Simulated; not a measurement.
Consider BN (P6_3/mmc), space group P6_3/mmc.

```cif
data_structure
_symmetry_space_group_name_H-M 'P 1'
_symmetry_Int_Tables_number 1
_cell_length_a 2.5043
_cell_length_b 2.5043
_cell_length_c 7.0330
_cell_angle_alpha 90.000
_cell_angle_beta 90.000
_cell_angle_gamma 120.000
_cell_volume 38.20
loop_
_atom_site_label
_atom_site_type_symbol
_atom_site_fract_x
_atom_site_fract_y
_atom_site_fract_z
_atom_site_occupancy
B1 B 0.33333 0.66667 0.25000 1
B2 B 0.66667 0.33333 0.75000 1
N3 N 0.33333 0.66667 0.75000 1
N4 N 0.66667 0.33333 0.25000 1
```

Computed with an electronic-structure code: DFT PBEsol, scalar-relativistic, plane waves, PAW. Run with cutoff 420 eV, 12×12×4 k-mesh, fixed occupations.

The database entry behind the starting cell differs from later determinations by our own check (about 0.3 % short, minor phase), so it need not match the best structure at ambient conditions.

**Question.** Give the Born charge (rows field, columns displacement) at this level of theory.

Neutrality makes the Born charges add up to zero. The most electronegative element, N, alone carries negative charge. Symmetry leaves 2 kinds of site among the 4 atoms, and equivalent atoms share their principal values. Mean Born charge (rows field, columns displacement): B1 2.02, N3 -2.02 e.

Born charge (rows field, columns displacement) (e), principal values of the symmetric part by kind of site:

```
atom  atoms with these values    low  middle   high   mean
  B1                        2   0.65    2.71   2.71   2.02
  N3                        2  -2.71   -2.71  -0.65  -2.02
```

In full for B1:

```
2.71 0.00 0.00
0.00 2.71 0.00
0.00 0.00 0.65
```

Cost of the run (DFPT phonons and Raman tensors, PBEsol, BN, 4 atoms, k-mesh 12×12×4, cutoff 420 eV): 2 min of wall time on 4 threads of Arm Neoverse V1, shared host.

[Logs are printed without paths, hosts, clocks, repeated set-up lines and the standing remarks that a program may print on its own settings, such as how far it seeks lower states.]

[Hosts, paths, dates, database ids (printed as entryN), source tags and the programs' standing remarks are cut or masked in the printed files.]
